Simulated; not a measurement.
The vibrational modes at Γ computed for MoP (P-6m2), space group P-6m2.

Level of theory: DFT PBE, scalar-relativistic, plane waves, PAW; PAW set soft_1. Run with cutoff 420 eV, 15×15×16 k-mesh, Methfessel-Paxton occupations, smearing width 0.2 eV, PAW set soft 1. With no gap, or one that is small against the smearing, the frequencies hang on the k mesh and the smearing, most of all near Kohn anomalies. The phonon runs are without spin polarisation, although the cell has an odd electron count.

Patterns of degenerate modes are one choice out of their space. Modes at Γ, with each element's share of the kinetic energy:

```tsv
mode	frequency (cm⁻¹)	symmetry	Mo %	P %
1	0.0	acoustic	76	24
2	0.0	acoustic	76	24
3	0.0	acoustic	76	24
4	393.1	A2''	24	76
5	397.0	E'	24	76
6	397.0	E'	24	76
```

Displacements in mode 4 (393.1 cm⁻¹), the largest set to 1:
```
Mo1  0.00  0.00 -0.32
P2   0.00  0.00  1.00
```

Displacements in mode 5 (397.0 cm⁻¹), the largest set to 1:
```
Mo1  0.00 -0.32  0.00
P2   0.00  1.00  0.00
```

**Question.** What are the main numbers here, and why do they look so?

2 atoms give 6 modes, of which three are translations at zero and 3 are optical. In the optical mode the centre of mass rests, so P takes the share M(Mo)/(M(P) + M(Mo)) = 76 % of the kinetic energy. The highest mode in this list at Γ, 397.0 cm⁻¹, is mostly motion of P (76 % of the kinetic energy).

Run time: 13 s on 8 threads of Arm Neoverse V2, shared host (DFPT phonons, PBE, MoP, 2 atoms, k-mesh 15×15×16, cutoff 420 eV).

[Logs are printed without paths, hosts, clocks, repeated set-up lines and the standing remarks that a program may print on its own settings, such as how far it seeks lower states.]

[Hosts, paths, dates, database ids (printed as entryN), source tags and the programs' standing remarks are cut or masked in the printed files.]
